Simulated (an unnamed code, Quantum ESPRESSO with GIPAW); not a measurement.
# Solid-state NMR of PbO (Litharge) by GIPAW

Wanted: NMR shieldings and quadrupolar couplings for each site of PbO (Litharge).

Main program and level: Quantum ESPRESSO with GIPAW 8.0dev (patched build); DFT, PBE, plane-wave PAW (pslibrary 1.0.0 recipes), scalar-relativistic, GIPAW; a patched development version of the program.

The database entry behind the starting cell differs from later determinations by our own check (an axis about 0.4 % long against later determinations), so it need not match the best structure at ambient conditions.

### 1. Set-up

The structure is tetragonal, space group P4/nmm (No. 129). Conventional cell: a = 3.990 Å, b = 3.990 Å, c = 5.010 Å, α = 90.00°, β = 90.00°, γ = 90.00°. Nearest to Pb lie 4 O at 2.33 Å. Nearest to O lie 4 Pb at 2.33 Å. Farther neighbours and most contacts between anions are not listed.

The cell is an entry of the Crystallography Open Database; it need not be the form that is stable at ambient conditions.

### 2. The SCF step

The shielding is a linear response of the occupied states, which this run provides. It is converged far beyond what an energy needs, since the response uses the wavefunctions themselves. No empty states are asked for: the response is solved without them. The mesh has a spacing of 0.15 Å⁻¹ at most. The PAW files were made with ld1.x from the pslibrary 1.0.0 recipes, with GIPAW reconstruction switched on.

Input file scf.in:

```
&control
  calculation = 'scf'
  prefix = 'x'
  outdir = './tmp/'
  pseudo_dir = './'
/
&system
  ibrav = 0
  nat = 4
  ntyp = 2
  ecutwfc = 55
  ecutrho = 330
  nbnd = 20
/
&electrons
  conv_thr = 1.0d-10
  mixing_beta = 0.7
  electron_maxstep = 100
/
ATOMIC_SPECIES
  Pb 207.200 Pb.pbe-dn-kjpaw_psl.1.0.0-gipaw.UPF
  O 15.999 O.pbe-n-kjpaw_psl.1.0.0-gipaw.UPF
CELL_PARAMETERS angstrom
  3.99000000 0.00000000 0.00000000
  0.00000000 3.99000000 0.00000000
  0.00000000 0.00000000 5.01000000
ATOMIC_POSITIONS crystal
  Pb 0.50000000 0.00000000 0.76000000
  Pb 0.00000000 0.50000000 0.24000000
  O 0.50000000 0.50000000 0.00000000
  O 0.00000000 0.00000000 0.00000000
K_POINTS automatic
  11 11 9 1 1 1
```

The run is started by

```bash
> mpirun -np 4 pw.x -nk 4 -in scf.in > scf.out
```

The log of the run:

```text
using ibrav=0 with symmetry is DISCOURAGED, use correct ibrav instead

     bravais-lattice index     =            0
     lattice parameter (alat)  =       7.5400  a.u.
     unit-cell volume          =     538.2451 (a.u.)^3
     number of atoms/cell      =            4
     number of atomic types    =            2
     number of electrons       =        40.00
     number of Kohn-Sham states=           20
     kinetic-energy cutoff     =      55.0000  Ry
     charge density cutoff     =     330.0000  Ry
     scf convergence threshold =      1.0E-10
     mixing beta               =       0.7000
     number of iterations used =            8  plain     mixing
     Exchange-correlation= SLA-PW-PBX-PBC
                           (   1   4   3   4   0   0   0)
[...]
Pb               14.00   207.20000     Pb( 1.00)
     O                 6.00    15.99900     O ( 1.00)

     16 Sym. Ops., with inversion, found ( 8 have fractional translation)
[...]
number of k points=   105

     Number of k-points >= 100: set verbosity='high' to print them.

     Dense  grid:    54399 G-vectors     FFT dimensions: (  48,  48,  60)

     Smooth grid:    29681 G-vectors     FFT dimensions: (  36,  36,  45)

     Check: negative core charge=   -0.000002

     Initial potential from superposition of free atoms

     starting charge      39.9953, renormalised to      40.0000
     Starting wfcs are   26 randomized atomic wfcs

     Self-consistent Calculation

     iteration #  1     ecut=    55.00 Ry     beta= 0.70
     Davidson diagonalization with overlap
     ethr =  1.00E-02,  avg # of iterations =  1.0

     total energy              =   -1823.47734157 Ry
     estimated scf accuracy    <       1.53684161 Ry

     iteration #  2     ecut=    55.00 Ry     beta= 0.70
     Davidson diagonalization with overlap
     ethr =  3.84E-03,  avg # of iterations =  8.0

     total energy              =   -1823.53892235 Ry
     estimated scf accuracy    <       5.72048128 Ry

     iteration #  3     ecut=    55.00 Ry     beta= 0.70
     Davidson diagonalization with overlap
     ethr =  3.84E-03,  avg # of iterations =  6.3

     total energy              =   -1824.32984546 Ry
     estimated scf accuracy    <       0.09786271 Ry

[...]
c_bands: 1 eigenvalues not converged on the other pools
[...]
total energy              =   -1824.42811954 Ry
[...]
iteration # 56     ecut=    55.00 Ry     beta= 0.70
     Davidson diagonalization with overlap
     ethr =  3.52E-13,  avg # of iterations =  5.1

     total energy              =   -1824.42811954 Ry
     estimated scf accuracy    <          1.8E-10 Ry

     iteration # 57     ecut=    55.00 Ry     beta= 0.70
     Davidson diagonalization with overlap
     ethr =  3.52E-13,  avg # of iterations =  2.1

     End of self-consistent calculation
     [one-electron energies left out]

!    total energy              =   -1824.42811954 Ry
     total all-electron energy =    -83829.178675 Ry
     estimated scf accuracy    <          9.3E-11 Ry

     The total energy is the sum of the following terms:
     one-electron contribution =    -101.35568891 Ry
     hartree contribution      =      84.82662987 Ry
     xc contribution           =     -80.19127193 Ry
     ewald contribution        =    -227.13800322 Ry
     one-center paw contrib.   =   -1500.56978535 Ry

     convergence has been achieved in  57 iterations
[...]
JOB DONE.
```

It converged in 57 cycles to an estimated accuracy of 9e-11 Ry, on 105 irreducible k-points.

### 3. Shieldings

A uniform field breaks periodicity, so gipaw.x applies it as a wave of small q and takes the limit. It solves for the first-order states, builds the induced current and gets the field at each nucleus by Biot–Savart; the PAW spheres add what the smooth waves miss near the nuclei. pawproj makes the reconstruction use the PAW data sets' own projectors.

Input file nmr.in:

```
&inputgipaw
  job = 'nmr'
  prefix = 'x'
  tmp_dir = './tmp/'
  restart_mode = 'from_scratch'
  verbosity = 'low'
  q_gipaw = 0.01
  spline_ps = .true.
  conv_threshold = 1.0d-14
  use_nmr_macroscopic_shape = .false.
  pawproj(1) = .true.
  pawproj(2) = .true.
/
```

The run is started by

```bash
> mpirun -np 4 gipaw.x -in nmr.in > nmr.out
```

The log of the run:

```text
[banner, memory and clock lines left out]
[a note of our patched build left out]

     Parallelizing q-star over 1 images

     IMPORTANT: XC functional enforced from input :
     Exchange-correlation= PBE
                           (   1   4   3   4   0   0   0)
     Any further DFT definition will be discarded
     Please, verify this is what you really want

     Check: negative core charge=   -0.000002
[...]
alpha_pv=     36.4630 eV

     spline_ps is .false., expect some extrapolation errors

     q-space interpolation up to    66.00 Rydberg

     GIPAW job: nmr
     NMR macroscopic correction: no
[...]
Computing the magnetic susceptibility     isolve=0    ethr=  0.1000E-13
     Starting from scratch
     k-point #    1 of   105      pool #  1
[...]
End of magnetic susceptibility calculation

     f-sum rule (1st term):
           -38.4022          0.0000          0.0000
             0.0000        -38.4022          0.0000
             0.0000          0.0000        -38.3977

     f-sum rule (2nd term):
            -0.3204          0.0000          0.0000
             0.0000         -0.3204          0.0000
             0.0000          0.0000         -0.3248

     f-sum rule (should be   -38.7210):
           -38.7226          0.0000          0.0000
             0.0000        -38.7226          0.0000
             0.0000          0.0000        -38.7225

[... susceptibilities left out ...]
     Contributions to the NMR chemical shifts: -------------------------------

     Macroscopic shape contribution in ppm:                    0.00
             0.0000          0.0000          0.0000
             0.0000          0.0000          0.0000
             0.0000          0.0000          0.0000

     Core contribution in ppm:

     Atom  1  Pb  pos: (  0.500000  0.000000  0.954286)  core sigma:       11076.09
     Atom  2  Pb  pos: (  0.000000  0.500000  0.301353)  core sigma:       11076.09
     Atom  3  O   pos: (  0.500000  0.500000  0.000000)  core sigma:         271.07
     Atom  4  O   pos: (  0.000000  0.000000  0.000000)  core sigma:         271.07

     Bare contribution in ppm:

     Atom  1  Pb  pos: (  0.500000  0.000000  0.954286)  bare sigma:         119.89
[...]
Atom  2  Pb  pos: (  0.000000  0.500000  0.301353)  bare sigma:         119.89
[...]
Atom  3  O   pos: (  0.500000  0.500000  0.000000)  bare sigma:         -43.34
[...]
Atom  4  O   pos: (  0.000000  0.000000  0.000000)  bare sigma:         -43.34
[...]
Diamagnetic contribution in ppm:

     Atom  1  Pb  pos: (  0.500000  0.000000  0.954286)  dia sigma:          37.14
[...]
Atom  2  Pb  pos: (  0.000000  0.500000  0.301353)  dia sigma:          37.14
[...]
Atom  3  O   pos: (  0.500000  0.500000  0.000000)  dia sigma:          16.70
[...]
Atom  4  O   pos: (  0.000000  0.000000  0.000000)  dia sigma:          16.70
[...]
Paramagnetic contribution in ppm:

     Atom  1  Pb  pos: (  0.500000  0.000000  0.954286)  para sigma:       -3183.05
[...]
Atom  2  Pb  pos: (  0.000000  0.500000  0.301353)  para sigma:       -3183.05
[...]
Atom  3  O   pos: (  0.500000  0.500000  0.000000)  para sigma:        -134.03
[...]
Atom  4  O   pos: (  0.000000  0.000000  0.000000)  para sigma:        -134.03
[...]
Paramagnetic US occ-occ contribution in ppm:

     Atom  1  Pb  pos: (  0.500000  0.000000  0.954286)  para_oo sigma:          -7.16
[...]
Atom  2  Pb  pos: (  0.000000  0.500000  0.301353)  para_oo sigma:          -7.16
[...]
Atom  3  O   pos: (  0.500000  0.500000  0.000000)  para_oo sigma:           0.02
[...]
Atom  4  O   pos: (  0.000000  0.000000  0.000000)  para_oo sigma:           0.02
[...]
Paramagnetic US L_R Q_R contribution in ppm:

     Atom  1  Pb  pos: (  0.500000  0.000000  0.954286)  para_lq sigma:       -2169.82
[...]
Atom  2  Pb  pos: (  0.000000  0.500000  0.301353)  para_lq sigma:       -2169.82
[...]
Atom  3  O   pos: (  0.500000  0.500000  0.000000)  para_lq sigma:        -233.44
[...]
Atom  4  O   pos: (  0.000000  0.000000  0.000000)  para_lq sigma:        -233.44
[...]
Total NMR chemical shifts in ppm: ---------------------------------------
     (adopting the Simpson convention for anisotropy and asymmetry)-----------

     Atom  1  Pb  pos: (  0.500000  0.000000  0.954286)  Total sigma:        5873.08
          5498.9918          0.0000          0.0000
             0.0000       5498.9918          0.0000
             0.0000         -0.0000       6621.2697

     Pb      1    anisotropy:   1122.28    eta:    0.0000
[...]
Atom  2  Pb  pos: (  0.000000  0.500000  0.301353)  Total sigma:        5873.08
[... its tensor is left out ...]
     Atom  3  O   pos: (  0.500000  0.500000  0.000000)  Total sigma:        -123.02
          -112.8560          0.0000          0.0000
            -0.0000       -112.8560         -0.0000
             0.0000         -0.0000       -143.3389

     O       3    anisotropy:    -30.48    eta:    0.0000
[...]
Atom  4  O   pos: (  0.000000  0.000000  0.000000)  Total sigma:        -123.02
[... its tensor is left out ...]
```

The f-sum rule is met to 0.0016 of 38.7 (0.004 %). Converged shieldings require that this miss be small, but a small miss does not prove them.

From the symmetric part of each tensor, with principal values σ11 ≤ σ22 ≤ σ33: σ_iso is their mean, the span is σ33 − σ11 and the skew 3(σ_iso − σ22)/span. (gipaw.x prints an anisotropy in another convention.)

| site | atom no. | atoms in cell | σ_iso (ppm) | span (ppm) | skew |
| --- | --- | --- | --- | --- | --- |
| Pb | 1 | 2 | 5873 | 1122 | 1.00 |
| O | 3 | 2 | -123.0 | 30.5 | -1.00 |

The macroscopic shape term is switched off. For a spherical sample the valence susceptibility of this run would add about 9 ppm to every site, a rough estimate, since the susceptibility converges slowly and lacks part of the PAW terms. Differences within the crystal don't depend on it, but shieldings of different compounds can't be compared to better than a few ppm without it.

An axis of order three or more runs through Pb and O, so two principal values coincide and the skew is ±1. In this run the largest span among the lighter atoms is that of O (site symmetry -4m2), with principal values -143.3, -112.9 and -112.9 ppm.

How the isotropic values are made up (ppm). The core part is that of the free atom's core; bare is the current of the smooth valence states; the last two are what the PAW spheres add to the diamagnetic and the paramagnetic current:

| site | core | bare | reconstruction, dia | reconstruction, para |
| --- | --- | --- | --- | --- |
| Pb | 11076.1 | 119.9 | 37.1 | -5360.0 |
| O | 271.1 | -43.3 | 16.7 | -367.5 |

### 4. Electric field gradients

17O has a quadrupole moment, which couples to the field gradient and broadens the lines. The gradient is a property of the ground-state density and needs no response; it is taken from a second code that counts the whole PAW charge. C_Q = eQV_zz/h, with Q = -0.02558 barn for 17O.

This step: DFT, PBE, plane-wave PAW, default files (PAW set soft_2), scalar-relativistic, field gradients (unnamed code), on the same atoms.

The gradients were asked for in a first single point on this cell, whose log ends:

```text
[... set-up, SCF cycles and energies left out ...]
--- PAW observables at the nuclei: V_zz in 10²¹ V/m², potentials from the cell's mean, atoms counted from 1 ---
  atom   1  Pb V_zz =   -22.855237   η = 0.0000   by run symmetry: allowed
  atom   2  Pb V_zz =   -22.855237   η = 0.0000   by run symmetry: allowed
  atom   3  O  V_zz =    +0.118502   η = 0.0000   by run symmetry: allowed   C_q = -0.0733 MHz
  atom   4  O  V_zz =    +0.118502   η = 0.0000   by run symmetry: allowed   C_q = -0.0733 MHz
[the lines on potentials at the nuclei are left out]
```

Wall time 2.4 s (4 threads of Arm Neoverse N1, shared host); peak memory 0.43 GiB.

gipaw.x (job efg) gives them too; on PAW files it lacks the augmentation charge of neighbouring atoms. V_zz in 10²¹ V/m²:

| site | unnamed code | gipaw.x | η_Q, first | η_Q, second |
| --- | --- | --- | --- | --- |
| Pb | -22.855 | -23.538 | 0.00 | 0.00 |
| O | 0.119 | -0.052 | 0.00 | 0.00 |

Among gradients over 0.05 the ratio is farthest from one on O, even in sign; the first column is used below.

Among nuclei of half-integer spin the second-order effect is largest for 17O on O (spin 5/2, C_Q -0.07 MHz): at 9.4 T it moves the centre of gravity of the MAS line by -0.011 ppm from δ_iso, and by a quarter of that at twice the field, by δ_Q = −(3/40)(C_Q/ν0)²(1 + η²/3)[I(I+1) − 3/4]/[I²(2I−1)²] × 10⁶ ppm with ν0 = 54.3 MHz.

### 5. From shieldings to shifts

Covalently bonded atoms count as neighbours within 1.18 times the sum of their radii. Otherwise a cation's neighbours lie within 1.2 times its shortest bond (1.3 for large cations, each anion's radius taken off where they differ), and an anion's are the cations that count it.

| site | atom no. | atoms in cell | surroundings | bonds (Å) | σ_iso (ppm) | C_Q (MHz) | η_Q |
| --- | --- | --- | --- | --- | --- | --- | --- |
| Pb | 1 | 2 | PbO4 | 2.329 | 5873 | - | - |
| O | 3 | 2 | bound to Pb4 | 2.329 | -123.0 | -0.07 | 0.00 |

Simulated spectrum: 17O static powder, 9.4 T (54.3 MHz), central transition to second order, lines broadened by 1.5 ppm; the axis counts ppm from the isotropic position of O, as −Δσ; rigid lattice, with dipolar and J couplings and satellite transitions left out.

| offset (ppm) | intensity |
| --- | --- |
| 27.5 | 0.00 |
| 26.1 | 0.00 |
| 24.8 | 0.00 |
| 23.4 | 0.00 |
| 22.1 | 0.00 |
| 20.7 | 0.05 |
| 19.3 | 0.14 |
| 18.0 | 0.15 |
| 16.6 | 0.16 |
| 15.2 | 0.16 |
| 13.9 | 0.17 |
| 12.5 | 0.18 |
| 11.1 | 0.18 |
| 9.8 | 0.19 |
| 8.5 | 0.19 |
| 7.1 | 0.20 |
| 5.7 | 0.21 |
| 4.4 | 0.22 |
| 3.0 | 0.23 |
| 1.6 | 0.24 |
| 0.3 | 0.26 |
| -1.1 | 0.28 |
| -2.5 | 0.31 |
| -3.9 | 0.34 |
| -5.1 | 0.38 |
| -6.5 | 0.45 |
| -7.9 | 0.58 |
| -9.2 | 0.91 |
| -9.6 | 1.00 |
| -10.6 | 0.50 |
| -12.0 | 0.04 |
| -13.3 | 0.01 |
| -14.7 | 0.01 |
| -16.1 | 0.00 |
| -17.4 | 0.00 |

Most prominent maxima (ppm: height): -9.6: 1.00.

Simulated spectrum: 207Pb static powder, 23.5 T (212.3 MHz), lines broadened by 22 ppm; the axis counts ppm from the isotropic position of Pb, as −Δσ; rigid lattice, with dipolar and J couplings left out.

offset (ppm), intensity and a bar:
```
      509       0.00 
      466       0.00 
      422       0.01 
      379       0.60 ##################
      366       1.00 ##############################
      339       0.57 #################
      296       0.38 ###########
      253       0.30 #########
      213       0.26 ########
      170       0.23 #######
      127       0.21 ######
       87       0.19 ######
       44       0.18 #####
        1       0.17 #####
      -43       0.16 #####
      -82       0.15 #####
     -126       0.15 ####
     -169       0.14 ####
     -209       0.14 ####
     -252       0.13 ####
     -295       0.13 ####
     -335       0.12 ####
     -378       0.12 ####
     -421       0.12 ###
     -464       0.11 ###
     -504       0.11 ###
     -547       0.11 ###
     -590       0.11 ###
     -630       0.10 ###
     -674       0.10 ###
     -717       0.10 ###
     -757       0.02 #
     -800       0.00 
     -843       0.00 
     -883       0.00
```

Most prominent maxima (ppm: height): 366: 1.00.

### 6. Result

Each row names what was changed: another functional shows how far the paramagnetic term hangs on the exchange-correlation form; another mesh tests the sampling of the zone.

Changes of σ_iso (ppm) against the run above (PBE, cutoffs 55 and 330 Ry, mesh 11×11×9).

| run | f-sum miss | Pb | O |
| --- | --- | --- | --- |
| LDA | 0.0015 | -155.9 | -24.0 |
| mesh 7×7×6 (coarse on purpose) | 0.0040 | -0.5 | -2.0 |

The largest move is -155.9 ppm, on Pb, from LDA.

### 7. Outcome

| Item | Value |
| --- | --- |
| 17O shielding without shape term | -123.0 ppm |
| 17O size of C_Q | 0.07 MHz |
| 207Pb shielding without shape term | 5873 ppm |

17O has one site (bound to Pb4), with isotropic shielding -123.0 ppm (shape term left out) and C_Q -0.07 MHz. A shift needs a reference, δ = σ_ref − σ, fixed on measured compounds; for 17O of this kind at this level too few were at hand, or they scattered too widely about a line, so none is given. A finer mesh and a higher cutoff were not carried through on these files. The run with mesh 7×7×6 is off by 2.0 ppm on O. The largest change with the functional is 155.9 ppm in absolute shielding; part of that drops out once each functional has its own reference line. Spin-orbit coupling is missing, which matters for Pb and for the light atoms bound to such centres. The scalar-relativistic files are used with non-relativistic response operators, which weighs most on the heavy atoms' own shieldings. This build of gipaw.x prints that it is not audited and that its numbers are no references by themselves. It also reports spline_ps as false although the input sets it; why was not traced. Without spin-orbit coupling, gradients at and beside the heavy atoms are unsure. pw.x warned of eigenvalues not converged in some cycles of 1 ground-state run, which then met the threshold.

[Banner, clock, file and message-heading lines were taken out of the pw.x and gipaw.x logs.]

[Logs are printed without paths, hosts, clocks, repeated set-up lines and the standing remarks that a program may print on its own settings, such as how far it seeks lower states.]

[Hosts, paths, dates, database ids (printed as entryN), source tags and the programs' standing remarks are cut or masked in the printed files.]

[Where no reference line passes its bar on scatter, no shift is given, so a measured shift of this compound may stand uncompared.]
